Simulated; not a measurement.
# Rb2Te: band edges against volume, part 3 of 4

Wanted: the band edges of Rb2Te over a range of volumes. The cell was relaxed beforehand at this level; its volume lies 10.1 % under that of the starting entry.

DFT LDA, scalar-relativistic, plane waves, PAW.

So far, gap on the ground-state mesh (eV): step 2 (tight relaxation) 1.81; step 3 (another volume, V/V0 1.06) 1.72; step 5 (effective masses, V/V0 1.06) 1.72; step 8 (effective masses, V/V0 1.03) 1.76.

## 9. Another volume, V/V0 0.97

The next volume of the series.

The cell differs from the one that the last finished run ended in (a 5.902 → 5.785 Å, b 5.902 → 5.785 Å, c 5.902 → 5.785 Å).

input.yaml

```yaml
crystal:
  lattice:
    - [0.0, 4.0903721905, 4.0903721905]
    - [4.0903721905, 0.0, 4.0903721905]
    - [4.0903721905, 4.0903721905, 0.0]
  atoms:
    - { symbol: Rb, position: [0.25, 0.25, 0.25] }
    - { symbol: Rb, position: [0.75, 0.75, 0.75] }
    - { symbol: Te, position: [0.0, 0.0, 0.0] }
kpoints:
  mp_grid: { grid: [6, 6, 6] }
hamiltonian:
  xc: lda
scf:
  occupations: { method: gaussian, width: 0.02 }
output:
  forces: true
  stress: true
  eigenvalues: true
```

Command:

```console
> dft run input.yaml --threads 4 --pin off --max-ram 8192MiB --backend cpu --events-out ev --progress --plain --runs-dir out
```

Numbers of over 12 decimals in the logs are rounded to 6 here.

Output:

```text
[...]
Crystal: 3 atoms, lattice volume = 136.873 Å³
Basis set: ecut = 420 eV, 2685 PW (Γ)
Bands: 21, of which v1, the nominal top of the filled ones, is band 17 counted from 1 (16 counted from 0)
Symmetry: 48 space group operations
[...]
k-points: 16 of 216
[...]
P = ⅓ Tr σ = 0.4918 GPa (4.918 kbar)
--- Band table (eV; the first three rows and the last of 16) ---
  k-point 0: bands = [... 13 lower, -5.3223, 3.1040, 3.1040, 3.1040, 5.3143, 7.6575, 7.6575, 10.0385]
  k-point 1: bands = [... 13 lower, -5.2133, 2.9283, 3.1539, 3.1539, 5.8846, 7.7273, 7.7273, 9.3283]
  k-point 2: bands = [... 13 lower, -5.0320, 2.7673, 3.2571, 3.2571, 6.8365, 7.9408, 7.9408, 8.3485]
  k-point 15: bands = [... 13 lower, -4.8955, 2.7084, 3.1950, 3.4551, 6.3629, 7.7121, 8.4753, 9.0977]
[key lines of the parts left out:]
SCF converged after 6 iterations
Free energy (F): -13171.760778 eV
Fermi energy:    4.388526 eV
```

It took 0.86 s on 4 threads of Arm Neoverse V1, shared host; peak memory 0.39 GiB.

The run ends at a pressure of 0.49 GPa.

## 10. Bands over the whole zone, V/V0 0.97

input.yaml, the sections that differ from step 9:

```yaml
kpoints:
  mp_grid: { grid: [6, 6, 6] }
  band_path:
    path:
      - [[0.0, 0.0, 0.0], [0.5, 0.0, 0.5], [0.625, 0.25, 0.625]]
      - [[0.375, 0.375, 0.75], [0.0, 0.0, 0.0], [0.5, 0.5, 0.5], [0.5, 0.25, 0.75], [0.5, 0.0, 0.5]]
    npoints: 8
scf:
  occupations: { method: gaussian, width: 0.01 }
  n_extra_bands: 9
output:
  eigenvalues: true
  boltztrap: { nscf_kmesh: [10, 10, 10] }
checkpoint:
  read: start.run
  write: ck
  compress: false
  write_wavefunctions: false
  write_every: 100000
# crystal, hamiltonian: as in step 9
```

Output:

```text
[...]
Crystal: 3 atoms, lattice volume = 136.873 Å³
Basis set: ecut = 420 eV, 2685 PW (Γ)
Bands: 26, of which v1, the nominal top of the filled ones, is band 17 counted from 1 (16 counted from 0)
Symmetry: 48 space group operations
[...]
k-points: 16 of 216
[...]
--- Band table (eV; the first three rows and the last of 16) ---
  k-point 0: bands = [... 13 lower, -5.3223, 3.1040, 3.1040, 3.1040, 5.3143, 7.6575, 7.6575, 10.0385, ... 5 higher]
  k-point 1: bands = [... 13 lower, -5.2133, 2.9283, 3.1539, 3.1539, 5.8846, 7.7273, 7.7273, 9.3283, ... 5 higher]
  k-point 2: bands = [... 13 lower, -5.0320, 2.7673, 3.2571, 3.2571, 6.8365, 7.9408, 7.9408, 8.3485, ... 5 higher]
  k-point 15: bands = [... 13 lower, -4.8955, 2.7084, 3.1950, 3.4551, 6.3629, 7.7121, 8.4753, 9.0977, ... 5 higher]
[key lines of the parts left out:]
SCF converged after 2 iterations
Free energy (F): -13171.760778 eV
Fermi energy:    4.388376 eV
```

Wall time 3.2 s (4 threads); peak memory 0.39 GiB; 12 s of CPU time.

## 11. Curvature at the band edges, V/V0 0.97

input.yaml, the sections that differ from step 10:

```yaml
kpoints:
  mp_grid: { grid: [6, 6, 6] }
output:
  eigenvalues: true
  eigenstates:
    kpoints:
      - [0.0, 0.0, 0.0]
      - [0.0, 0.005208024, 0.005208024]
      - [0.005208024, 0.0, 0.005208024]
      - [0.005208024, 0.005208024, 0.0]
      - [0.003682629, 0.003682629, 0.007365258]
      - [-0.003682629, 0.003682629, 0.0]
      - [0.003682629, 0.007365258, 0.003682629]
      - [-0.003682629, 0.0, 0.003682629]
      [... 151 more points cut here ...]
# crystal, hamiltonian, scf, checkpoint: as in step 10
```

Output:

```text
[...]
Crystal: 3 atoms, lattice volume = 136.873 Å³
Basis set: ecut = 420 eV, 2685 PW (Γ)
Bands: 26, of which v1, the nominal top of the filled ones, is band 17 counted from 1 (16 counted from 0)
Symmetry: 48 space group operations
[...]
k-points: 16 of 216
[...]
--- Band table (eV; the first three rows and the last of 16) ---
  k-point 0: bands = [... 13 lower, -5.3223, 3.1040, 3.1040, 3.1040, 5.3143, 7.6575, 7.6575, 10.0385, ... 5 higher]
  k-point 1: bands = [... 13 lower, -5.2133, 2.9283, 3.1539, 3.1539, 5.8846, 7.7273, 7.7273, 9.3283, ... 5 higher]
  k-point 2: bands = [... 13 lower, -5.0320, 2.7673, 3.2571, 3.2571, 6.8365, 7.9408, 7.9408, 8.3485, ... 5 higher]
  k-point 15: bands = [... 13 lower, -4.8955, 2.7084, 3.1950, 3.4551, 6.3629, 7.7121, 8.4753, 9.0977, ... 5 higher]
[key lines of the parts left out:]
SCF converged after 2 iterations
Free energy (F): -13171.760778 eV
Fermi energy:    4.388376 eV
```

Elapsed: 5.8 s, on 4 threads; peak memory 0.53 GiB.

At V/V0 = 0.97 the gap is 1.85 eV, from X to Γ, against 1.76 eV (X to Γ) at 1.03.

## 12. Another volume, V/V0 0.94

The next volume of the series.

The cell differs from the one that the last finished run ended in (a 5.785 → 5.724 Å, b 5.785 → 5.724 Å, c 5.785 → 5.724 Å).

input.yaml

```yaml
crystal:
  lattice:
    - [0.0, 4.0477610481, 4.0477610481]
    - [4.0477610481, 0.0, 4.0477610481]
    - [4.0477610481, 4.0477610481, 0.0]
  atoms:
    - { symbol: Rb, position: [0.25, 0.25, 0.25] }
    - { symbol: Rb, position: [0.75, 0.75, 0.75] }
    - { symbol: Te, position: [0.0, 0.0, 0.0] }
kpoints:
  mp_grid: { grid: [6, 6, 6] }
hamiltonian:
  xc: lda
scf:
  occupations: { method: gaussian, width: 0.02 }
output:
  forces: true
  stress: true
  eigenvalues: true
```

Output:

```text
[...]
Crystal: 3 atoms, lattice volume = 132.640 Å³
Basis set: ecut = 420 eV, 2637 PW (Γ)
Bands: 21, of which v1, the nominal top of the filled ones, is band 17 counted from 1 (16 counted from 0)
Symmetry: 48 space group operations
[...]
k-points: 16 of 216
[...]
P = ⅓ Tr σ = 1.0730 GPa (10.730 kbar)
--- Band table (eV; the first three rows and the last of 16) ---
  k-point 0: bands = [... 13 lower, -5.1126, 3.3096, 3.3096, 3.3096, 5.6104, 7.8826, 7.8826, 10.3748]
  k-point 1: bands = [... 13 lower, -4.9847, 3.1369, 3.3649, 3.3649, 6.1948, 7.9603, 7.9603, 9.6347]
  k-point 2: bands = [... 13 lower, -4.7784, 2.9859, 3.4798, 3.4798, 7.1596, 8.1919, 8.1919, 8.6596]
  k-point 15: bands = [... 13 lower, -4.6305, 2.9218, 3.4326, 3.7054, 6.5881, 7.9969, 8.7659, 9.3861]
[key lines of the parts left out:]
SCF converged after 6 iterations
Free energy (F): -13171.740332 eV
Fermi energy:    4.661817 eV
```

Wall time 0.84 s (4 threads); peak memory 0.38 GiB.

The run ends at a pressure of 1.07 GPa.

## 13. Band mesh and path, V/V0 0.94

input.yaml, the sections that differ from step 12:

```yaml
kpoints:
  mp_grid: { grid: [6, 6, 6] }
  band_path:
    path:
      - [[0.0, 0.0, 0.0], [0.5, 0.0, 0.5], [0.625, 0.25, 0.625]]
      - [[0.375, 0.375, 0.75], [0.0, 0.0, 0.0], [0.5, 0.5, 0.5], [0.5, 0.25, 0.75], [0.5, 0.0, 0.5]]
    npoints: 8
scf:
  occupations: { method: gaussian, width: 0.01 }
  n_extra_bands: 9
output:
  eigenvalues: true
  boltztrap: { nscf_kmesh: [10, 10, 10] }
checkpoint:
  read: start.run
  write: ck
  compress: false
  write_wavefunctions: false
  write_every: 100000
# crystal, hamiltonian: as in step 12
```

Output:

```text
[...]
Crystal: 3 atoms, lattice volume = 132.640 Å³
Basis set: ecut = 420 eV, 2637 PW (Γ)
Bands: 26, of which v1, the nominal top of the filled ones, is band 17 counted from 1 (16 counted from 0)
Symmetry: 48 space group operations
[...]
k-points: 16 of 216
[...]
--- Band table (eV; the first three rows and the last of 16) ---
  k-point 0: bands = [... 13 lower, -5.1127, 3.3096, 3.3096, 3.3096, 5.6104, 7.8826, 7.8826, 10.3748, ... 5 higher]
  k-point 1: bands = [... 13 lower, -4.9848, 3.1369, 3.3648, 3.3648, 6.1948, 7.9603, 7.9603, 9.6347, ... 5 higher]
  k-point 2: bands = [... 13 lower, -4.7785, 2.9858, 3.4797, 3.4797, 7.1596, 8.1919, 8.1919, 8.6596, ... 5 higher]
  k-point 15: bands = [... 13 lower, -4.6306, 2.9217, 3.4326, 3.7054, 6.5881, 7.9969, 8.7659, 9.3861, ... 5 higher]
[key lines of the parts left out:]
SCF converged after 2 iterations
Free energy (F): -13171.740332 eV
Fermi energy:    4.661639 eV
```

The job ended after 3.1 s (4 threads; peak memory 0.39 GiB; 11 s of CPU time).

## 14. Effective masses, V/V0 0.94

input.yaml, the sections that differ from step 13:

```yaml
kpoints:
  mp_grid: { grid: [6, 6, 6] }
output:
  eigenvalues: true
  eigenstates:
    kpoints:
      - [0.0, 0.0, 0.0]
      - [0.0, 0.005153769, 0.005153769]
      - [0.005153769, 0.0, 0.005153769]
      - [0.005153769, 0.005153769, 0.0]
      - [0.003644265, 0.003644265, 0.007288531]
      - [-0.003644265, 0.003644265, 0.0]
      - [0.003644265, 0.007288531, 0.003644265]
      - [-0.003644265, 0.0, 0.003644265]
      [... 151 more points cut here ...]
# crystal, hamiltonian, scf, checkpoint: as in step 13
```

Output:

```text
[...]
Crystal: 3 atoms, lattice volume = 132.640 Å³
Basis set: ecut = 420 eV, 2637 PW (Γ)
Bands: 26, of which v1, the nominal top of the filled ones, is band 17 counted from 1 (16 counted from 0)
Symmetry: 48 space group operations
[...]
k-points: 16 of 216
[...]
--- Band table (eV; the first three rows and the last of 16) ---
  k-point 0: bands = [... 13 lower, -5.1127, 3.3096, 3.3096, 3.3096, 5.6104, 7.8826, 7.8826, 10.3748, ... 5 higher]
  k-point 1: bands = [... 13 lower, -4.9848, 3.1369, 3.3648, 3.3648, 6.1948, 7.9603, 7.9603, 9.6347, ... 5 higher]
  k-point 2: bands = [... 13 lower, -4.7785, 2.9858, 3.4797, 3.4797, 7.1596, 8.1919, 8.1919, 8.6596, ... 5 higher]
  k-point 15: bands = [... 13 lower, -4.6306, 2.9217, 3.4326, 3.7054, 6.5881, 7.9969, 8.7659, 9.3861, ... 5 higher]
[key lines of the parts left out:]
SCF converged after 2 iterations
Free energy (F): -13171.740332 eV
Fermi energy:    4.661639 eV
```

Elapsed: 5.7 s, on 4 threads; peak memory 0.52 GiB.

At V/V0 = 0.94 the gap is 1.90 eV, from X to Γ, against 1.85 eV (X to Γ) at 0.97.

## 15. Another volume, V/V0 0.9

The next volume of the series.

The cell differs from the one that the last finished run ended in (a 5.724 → 5.642 Å, b 5.724 → 5.642 Å, c 5.724 → 5.642 Å).

input.yaml

```yaml
crystal:
  lattice:
    - [0.0, 3.9895117832, 3.9895117832]
    - [3.9895117832, 0.0, 3.9895117832]
    - [3.9895117832, 3.9895117832, 0.0]
  atoms:
    - { symbol: Rb, position: [0.25, 0.25, 0.25] }
    - { symbol: Rb, position: [0.75, 0.75, 0.75] }
    - { symbol: Te, position: [0.0, 0.0, 0.0] }
kpoints:
  mp_grid: { grid: [6, 6, 6] }
hamiltonian:
  xc: lda
scf:
  occupations: { method: gaussian, width: 0.02 }
output:
  forces: true
  stress: true
  eigenvalues: true
```

Output:

```text
[...]
Crystal: 3 atoms, lattice volume = 126.996 Å³
Basis set: ecut = 420 eV, 2445 PW (Γ)
Bands: 21, of which v1, the nominal top of the filled ones, is band 17 counted from 1 (16 counted from 0)
Symmetry: 48 space group operations
[...]
k-points: 16 of 216
[...]
P = ⅓ Tr σ = 2.0162 GPa (20.162 kbar)
--- Band table (eV; the first three rows and the last of 16) ---
  k-point 0: bands = [... 13 lower, -4.8096, 3.6062, 3.6062, 3.6062, 6.0376, 8.2043, 8.2043, 10.8586]
  k-point 1: bands = [... 13 lower, -4.6506, 3.4389, 3.6696, 3.6696, 6.6417, 8.2935, 8.2935, 10.0744]
  k-point 2: bands = [... 13 lower, -4.4063, 3.3045, 3.8024, 3.8024, 7.6207, 8.5513, 8.5513, 9.1082]
  k-point 15: bands = [... 13 lower, -4.2430, 3.2327, 3.7792, 4.0703, 6.9116, 8.4040, 9.1753, 9.7970]
[key lines of the parts left out:]
SCF converged after 6 iterations
Free energy (F): -13171.686527 eV
Fermi energy:    5.058010 eV
```

Run time: 0.83 s. Hardware: 4 threads; peak memory 0.38 GiB; 2.6 s of CPU time.

The run ends at a pressure of 2.02 GPa.

## 16. Band mesh and path, V/V0 0.9

input.yaml, the sections that differ from step 15:

```yaml
kpoints:
  mp_grid: { grid: [6, 6, 6] }
  band_path:
    path:
      - [[0.0, 0.0, 0.0], [0.5, 0.0, 0.5], [0.625, 0.25, 0.625]]
      - [[0.375, 0.375, 0.75], [0.0, 0.0, 0.0], [0.5, 0.5, 0.5], [0.5, 0.25, 0.75], [0.5, 0.0, 0.5]]
    npoints: 8
scf:
  occupations: { method: gaussian, width: 0.01 }
  n_extra_bands: 9
output:
  eigenvalues: true
  boltztrap: { nscf_kmesh: [10, 10, 10] }
checkpoint:
  read: start.run
  write: ck
  compress: false
  write_wavefunctions: false
  write_every: 100000
# crystal, hamiltonian: as in step 15
```

Output:

```text
[...]
Crystal: 3 atoms, lattice volume = 126.996 Å³
Basis set: ecut = 420 eV, 2445 PW (Γ)
Bands: 26, of which v1, the nominal top of the filled ones, is band 17 counted from 1 (16 counted from 0)
Symmetry: 48 space group operations
[...]
k-points: 16 of 216
[...]
--- Band table (eV; the first three rows and the last of 16) ---
  k-point 0: bands = [... 13 lower, -4.8098, 3.6061, 3.6061, 3.6061, 6.0376, 8.2043, 8.2043, 10.8586, ... 5 higher]
  k-point 1: bands = [... 13 lower, -4.6508, 3.4388, 3.6695, 3.6695, 6.6417, 8.2935, 8.2935, 10.0744, ... 5 higher]
  k-point 2: bands = [... 13 lower, -4.4065, 3.3044, 3.8023, 3.8023, 7.6207, 8.5513, 8.5513, 9.1082, ... 5 higher]
  k-point 15: bands = [... 13 lower, -4.2432, 3.2326, 3.7791, 4.0702, 6.9116, 8.4040, 9.1753, 9.7970, ... 5 higher]
[key lines of the parts left out:]
SCF converged after 3 iterations
Free energy (F): -13171.686527 eV
Fermi energy:    5.057807 eV
```

The job ended after 3.1 s (4 threads; peak memory 0.38 GiB).

## 17. Effective masses, V/V0 0.9

input.yaml, the sections that differ from step 16:

```yaml
kpoints:
  mp_grid: { grid: [6, 6, 6] }
output:
  eigenvalues: true
  eigenstates:
    kpoints:
      - [0.0, 0.0, 0.0]
      - [0.0, 0.005079604, 0.005079604]
      - [0.005079604, 0.0, 0.005079604]
      - [0.005079604, 0.005079604, 0.0]
      - [0.003591823, 0.003591823, 0.007183645]
      - [-0.003591823, 0.003591823, 0.0]
      - [0.003591823, 0.007183645, 0.003591823]
      - [-0.003591823, 0.0, 0.003591823]
      [... 151 more points cut here ...]
# crystal, hamiltonian, scf, checkpoint: as in step 16
```

Output:

```text
[...]
Crystal: 3 atoms, lattice volume = 126.996 Å³
Basis set: ecut = 420 eV, 2445 PW (Γ)
Bands: 26, of which v1, the nominal top of the filled ones, is band 17 counted from 1 (16 counted from 0)
Symmetry: 48 space group operations
[...]
k-points: 16 of 216
[...]
--- Band table (eV; the first three rows and the last of 16) ---
  k-point 0: bands = [... 13 lower, -4.8098, 3.6061, 3.6061, 3.6061, 6.0376, 8.2043, 8.2043, 10.8586, ... 5 higher]
  k-point 1: bands = [... 13 lower, -4.6508, 3.4388, 3.6695, 3.6695, 6.6417, 8.2935, 8.2935, 10.0744, ... 5 higher]
  k-point 2: bands = [... 13 lower, -4.4065, 3.3044, 3.8023, 3.8023, 7.6207, 8.5513, 8.5513, 9.1082, ... 5 higher]
  k-point 15: bands = [... 13 lower, -4.2432, 3.2326, 3.7791, 4.0702, 6.9116, 8.4040, 9.1753, 9.7970, ... 5 higher]
[key lines of the parts left out:]
SCF converged after 3 iterations
Free energy (F): -13171.686527 eV
Fermi energy:    5.057807 eV
```

Elapsed: 5.4 s, on 4 threads; peak memory 0.5 GiB; 21 s of CPU time.

At V/V0 = 0.9 the gap is 1.96 eV, from X to Γ, against 1.90 eV (X to Γ) at 0.94.

## 18. Another volume, V/V0 0.85

The next volume of the series.

The cell differs from the one that the last finished run ended in (a 5.642 → 5.536 Å, b 5.642 → 5.536 Å, c 5.642 → 5.536 Å).

input.yaml

```yaml
crystal:
  lattice:
    - [0.0, 3.9142199328, 3.9142199328]
    - [3.9142199328, 0.0, 3.9142199328]
    - [3.9142199328, 3.9142199328, 0.0]
  atoms:
    - { symbol: Rb, position: [0.25, 0.25, 0.25] }
    - { symbol: Rb, position: [0.75, 0.75, 0.75] }
    - { symbol: Te, position: [0.0, 0.0, 0.0] }
kpoints:
  mp_grid: { grid: [6, 6, 6] }
hamiltonian:
  xc: lda
scf:
  occupations: { method: gaussian, width: 0.02 }
output:
  forces: true
  stress: true
  eigenvalues: true
```

Output:

```text
[...]
Crystal: 3 atoms, lattice volume = 119.940 Å³
Basis set: ecut = 420 eV, 2397 PW (Γ)
Bands: 21, of which v1, the nominal top of the filled ones, is band 17 counted from 1 (16 counted from 0)
Symmetry: 48 space group operations
[...]
k-points: 16 of 216
[...]
P = ⅓ Tr σ = 3.5374 GPa (35.374 kbar)
--- Band table (eV; the first three rows and the last of 16) ---
  k-point 0: bands = [... 13 lower, -4.3883, 4.0175, 4.0175, 4.0175, 6.6302, 8.6455, 8.6455, 11.5282]
  k-point 1: bands = [... 13 lower, -4.1782, 3.8596, 4.0930, 4.0930, 7.2605, 8.7512, 8.7512, 10.6813]
  k-point 2: bands = [... 13 lower, -3.8784, 3.7528, 4.2527, 4.2527, 8.2503, 9.0458, 9.0458, 9.7328]
  k-point 15: bands = [... 13 lower, -3.6969, 3.6701, 4.2672, 4.5834, 7.3587, 8.9628, 9.7278, 10.3597]
[key lines of the parts left out:]
SCF converged after 6 iterations
Free energy (F): -13171.565836 eV
Fermi energy:    5.611408 eV
```

Wall time 0.82 s (4 threads); peak memory 0.38 GiB.

The run ends at a pressure of 3.54 GPa.

(Part 3 of 4 ends here.)

[Launcher and loader lines and one remark on files are left out of these logs.]

[Logs are printed without paths, hosts, clocks, repeated set-up lines and the standing remarks that a program may print on its own settings, such as how far it seeks lower states.]

[Hosts, paths, dates, database ids (printed as entryN), source tags and the programs' standing remarks are cut or masked in the printed files.]
